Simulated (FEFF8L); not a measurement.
# Mean-square fluctuation of the K–I distance in KI at 300 K, and how far the first-shell EXAFS reaches in k

An EXAFS measurement at the potassium K edge gives the distance from K to its six iodine neighbours, provided that thermal motion leaves enough of the oscillation to fit. Before choosing a temperature and a scan range, an experimenter wants to know the mean-square fluctuation $\sigma^2$ of that distance, the part that correlated motion removes from it, and the wavenumber at which the signal fades.

The crystal has the rock-salt structure. Starting structures of one or more of the runs behind these numbers came from the Crystallography Open Database.

| quantity | symbol | value | unit | origin |
| --- | --- | --- | --- | --- |
| distance to the first shell (6 I atoms) | $R$ | 3.533 | Å | from the cell |
| distance to the next shell among the single-scattering paths kept | $R_2$ | 4.996 | Å | from the cell |
| mass of K | $M_a$ | 39.1 | u | tabulated atomic mass (pymatgen's element data) |
| mass of I | $M_b$ | 126.9 | u | tabulated atomic mass (pymatgen's element data) |
| temperature | $T$ | 300 | K | setting of the run |
| Debye temperature, an assumed value | $\theta_D$ | 170 | K | setting of the run |
| radius that the program uses for the Debye wavenumber (mean Norman radius of the atoms, which needn't equal the radius of the cell's volume an atom) | $r_s$ | 2.144 | Å | from the cell given to the run |
| upper end of the k range | $k_{\max}$ | 13 | 1/Å | setting of the run |

Constants: $u$ = 1.6605×10⁻²⁷ kg; $\hbar$ = 1.0546×10⁻³⁴ J s; $k_B$ = 1.3806×10⁻²³ J/K.

## A student's solution (contains one mistake)

I use the correlated Debye model with $\coth y\approx 1/y+y/3$. The prefactor, with $10^{20}$ converting m² to Å² and masses counted in u, is

$$A=\frac{3\hbar^2}{2k_B\theta_D u}=\frac{3(1.0546\times10^{-34})^2}{2(1.3806\times10^{-23})(170)(1.6605\times10^{-27})}\times10^{20}=0.4281\ \text{Å}^2\,\text{u}.$$

The self integral and the sum of the two separate motions are

$$I_0=\frac{2T}{\theta_D}+\frac{\theta_D}{18T}=3.529+0.03148=3.561,$$

$$\langle u_a^2\rangle+\langle u_b^2\rangle=AI_0\left(\frac1{M_a}+\frac1{M_b}\right)=1.524\left(\frac1{39.1}+\frac1{126.9}\right)=0.0510\ \text{Å}^2.$$

For the correlation I need

$$x=\frac{(9\pi/2)^{1/3}}{r_s}R=\frac{(9\pi/2)^{1/3}}{2.144}\times3.533=3.984.$$

Simpson's rule for $\int_0^x(\sin t/t)\,dt$, with eight equal intervals and the integrand set to 1 at $t=0$, gives $\mathrm{Si}(x)=1.761$. With angles in radians,

$$I_1=\frac{2T}{\theta_D}\frac{\mathrm{Si}(x)}{x}+\frac{\theta_D}{6T}\,\frac{\sin x-x\cos x}{x^3}=3.529\times\frac{1.761}{3.984}+\frac{0.1800}{3.984^3}=1.563,$$

$$2\langle u_au_b\rangle=\frac{2AI_1}{\sqrt{M_aM_b}}=\frac{1.338}{70.44}=0.0190\ \text{Å}^2,$$

$$\sigma^2=0.0510-0.0190=0.0320\ \text{Å}^2.$$

The oscillation $\sin(2kR+\varphi)$ is damped by $e^{-k^2\sigma^2}$, so it falls to $1/e$ at $k=1/\sqrt{0.0320}=5.59\ \text{Å}^{-1}$.

## Tutor's comments: phase and damping come from one exponential

The value of $\sigma^2$ stands; the last line doesn't. The photoelectron travels to the iodine atom and back, so a change $\delta$ in the distance changes the phase by $2k\delta$. For a Gaussian spread of distances,

$$\left\langle e^{2ik(R+\delta)}\right\rangle=e^{2ikR}\,e^{-\frac12(2k)^2\langle\delta^2\rangle}=e^{2ikR}\,e^{-2k^2\sigma^2}.$$

The solution could have been caught without an answer sheet. It has $2kR$ in the sine, but a damping of $e^{-k^2\sigma^2}$ would require a phase change of $\sqrt2\,k\delta$. The two factors contradict each other.

## Where the Debye integrals come from

Only relative motion along the bond matters to first order:

$$\sigma^2=\langle u_a^2\rangle+\langle u_b^2\rangle-2\langle u_au_b\rangle.$$

A mode of frequency $\omega$ contributes a mean-square displacement proportional to $(\hbar/2M\omega)\coth(\hbar\omega/2k_BT)$. The Debye model takes one sound speed and the mode density $3\omega^2/\omega_D^3$. Averaging the phase difference between two atoms over all wave directions gives $\sin(qR)/(qR)$. With $w=\omega/\omega_D=q/k_D$ and $x=k_DR$,

$$\langle u_iu_j\rangle=\frac{3\hbar^2}{2k_B\theta_D\sqrt{M_iM_j}}\int_0^1 w\coth\!\left(\frac{w\theta_D}{2T}\right)\frac{\sin wx}{wx}\,dw.$$

For the self terms the last fraction is 1. Inserting the two-term expansion of $\coth$ and integrating gives $I_0$ and $I_1$ as the student used them.

## The reach in k, reworked

With the proper exponent,

$$k_{1/e}=\frac1{\sqrt{2\sigma^2}}=\frac1{\sqrt{2\times0.0320}}=3.95\ \text{Å}^{-1}.$$

At twice this wavenumber, near 8 Å⁻¹, the factor is $e^{-4}$, or about 2%. At the end of the range,

$$e^{-2k_{\max}^2\sigma^2}=e^{-2\times13^2\times0.0320}=2.0\times10^{-5}.$$

Two shells separate when their oscillations drift apart by half a cycle, $2\,\delta R\,\Delta k=\pi$. If the range began at zero,

$$\delta R=\frac{\pi}{2k_{\max}}=\frac{\pi}{2\times13}=0.12\ \text{Å}.$$

This is a formal figure, since the first shell has vanished long before 13 Å⁻¹. A usable span of some 5 Å⁻¹ gives roughly 0.3 Å, still far less than the 1.463 Å to the next shell.

| step | symbol | value | unit |
| --- | --- | --- | --- |
| prefactor 3ħ²/(2k_Bθ u) | $A$ | 0.4281 | Å² u |
| self integral | $I_0$ | 3.561 | – |
| sum of the two uncorrelated terms | $\langle u_a^2\rangle + \langle u_b^2\rangle$ | 0.0510 | Å² |
| Debye wavenumber times distance | $x$ | 3.984 | – |
| sine integral at x | $\mathrm{Si}(x)$ | 1.761 | – |
| cross integral, with its first quantum correction | $I_1$ | 1.563 | – |
| correlation term | $2\langle u_au_b\rangle$ | 0.0190 | Å² |
| mean-square relative displacement | $\sigma^2$ | 0.0320 | Å² |
| wavenumber at which the damping reaches 1/e | $k_{1/e}$ | 3.95 | 1/Å |
| damping at the end of the range | $e^{-2k_{\max}^2\sigma^2}$ | 2.0×10⁻⁵ | – |
| resolution if the range began at zero | $\delta R$ | 0.12 | Å |

## What the comparison tests

| quantity | this estimate | held against | unit | estimate less reference |
| --- | --- | --- | --- | --- |
| σ², against the program's numerical integration of the correlated Debye model | 0.0320 | 0.0320 (a) | Å² | 0 (+0.0 %) |
| uncorrelated sum, against the same | 0.0510 | 0.0320 (a) | Å² | +0.0190 (+59 %) |
| distance, against the position of the peak in the Fourier transform of the computed k²χ(k), uncorrected for phase | 3.533 | 3.32 (a) | Å | +0.21 |

(a) Full calculation: FEFF8L 8.5L, real-space Green's function EXAFS, muffin-tin potentials, multiple-scattering path expansion.

The first line shows that the two-term expansion reproduces the numerical integral to the digits printed. Both sides assume the same Debye temperature, so it says nothing about the $\sigma^2$ of a real crystal.

The second line shows the cost of ignoring correlation. Correlated motion removes 37% of the uncorrelated sum. Diffraction sees the separate displacements, and putting their sum into an EXAFS fit would damp this shell too strongly.

The third line is no error in the distance. The scattering phase $\varphi$ falls with $k$, and a slope of about −0.4 rad per Å⁻¹ moves the uncorrected Fourier peak inward by the 0.21 Å found.

## How far to trust the model for KI

**Debye temperature.** Nearly classical motion gives $\sigma^2\propto T/\theta_D^2$, because $A$ carries one factor $1/\theta_D$ and the integrals another. A value 10% lower raises $\sigma^2$ by about 20%. The assumed 170 K is a setting and not a result for this crystal, so any error in it passes straight into $\sigma^2$.

**Masses.** The quantum part of $I_0$ is only about 1%, so the motion is classical, and classical displacements depend on the forces and not on the masses. Yet the model makes the mean-square displacement of K about three times that of I, although each ion sits among six of the other kind. Giving both ions the mean mass, as the speed of long sound waves suggests, would lower $\sigma^2$ by roughly a third at the same $\theta_D$. This argument shows the size of the doubt; it doesn't supply a better value.

**Debye radius.** Rock salt has a volume $R^3$ per atom, which gives a radius of about 2.2 Å, some 2% above the program's $r_s$. The correlation term would grow by about 3% and $\sigma^2$ would fall by about 2%, a minor matter beside the other two.

**Anharmonicity.** KI is soft, and at room temperature its distribution of distances is not quite Gaussian. The asymmetry adds a phase that grows with $k$; a fit that leaves it out tends to return too short a distance.

## Use in planning a measurement

At 300 K, the model puts the useful first-shell signal below about 8 Å⁻¹, and counting time spent much beyond that would mostly record noise. Cooling to 150 K would roughly halve $\sigma^2$ and stretch the reach by about $\sqrt2$.

For choosing the scan range, an error of 20% in $\sigma^2$ is harmless, because it moves $k_{1/e}$ by only 10%. Fixing $\sigma^2$ in order to extract a coordination number is more demanding. At $k_{1/e}$ a 10% error in $\sigma^2$ already changes the amplitude by about 10%, and near 8 Å⁻¹ by about 40%. The doubts above exceed that tolerance, so $\sigma^2$ should then be fitted, or calibrated on a measured standard at the same temperature.

The run (FEFF8L, EXAFS paths, KI, core hole full) took 5.7 s on 1 thread of Arm Neoverse N1, shared host.
